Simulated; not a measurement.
```xyz
6
Lattice="3.271 0.000 0.000 -1.636 2.833 0.000 0.000 0.000 13.225" Properties=species:S:1:pos:R:3 pbc="T T T" subject="Lattice dynamics of WSe2 (P6_3/mmc)" method="DFT PBEsol, scalar-relativistic, plane waves, PAW; PAW set soft_1" program="unnamed code" settings_of_one_run="cutoff 420 eV, 9×9×2 k-mesh, fixed occupations, PAW set soft 1" cost="3 runs, 4.2 min in all on 4 threads of Intel Xeon at 2.50GHz (Skylake/Cascade Lake), shared host (the runs of this entry)" notes="The database entry behind the starting cell differs from later determinations by our own check (a about 0.2 % long). Spin-orbit coupling is left out, which can matter for the heavy elements here. The PAW files were made for PBE and serve the other functionals too. These are harmonic frequencies at zero temperature: anharmonic shifts, linewidths and thermal expansion are left out." space_group_after_relaxation_within_0p01_a="P6_3/mmc" volume_per_atom="20.4 Å³" gap_on_the_k_mesh="1.14 eV" highest_optical_mode_at_the_zone_centre_no_lo_to_term="306 cm⁻¹" lowest_optical_zone_centre_mode="19.3 cm⁻¹" imaginary_modes_at_gamma_the_only_wavevector_solved="none"
W     0.000    1.889    3.306
W     1.636    0.944    9.919
Se    0.000    1.889    8.245
Se    1.636    0.944    1.632
Se    0.000    1.889   11.593
Se    1.636    0.944    4.980
```

[Logs are printed without paths, hosts, clocks, repeated set-up lines and the standing remarks that a program may print on its own settings, such as how far it seeks lower states.]

[Hosts, paths, dates, database ids (printed as entryN), source tags and the programs' standing remarks are cut or masked in the printed files.]
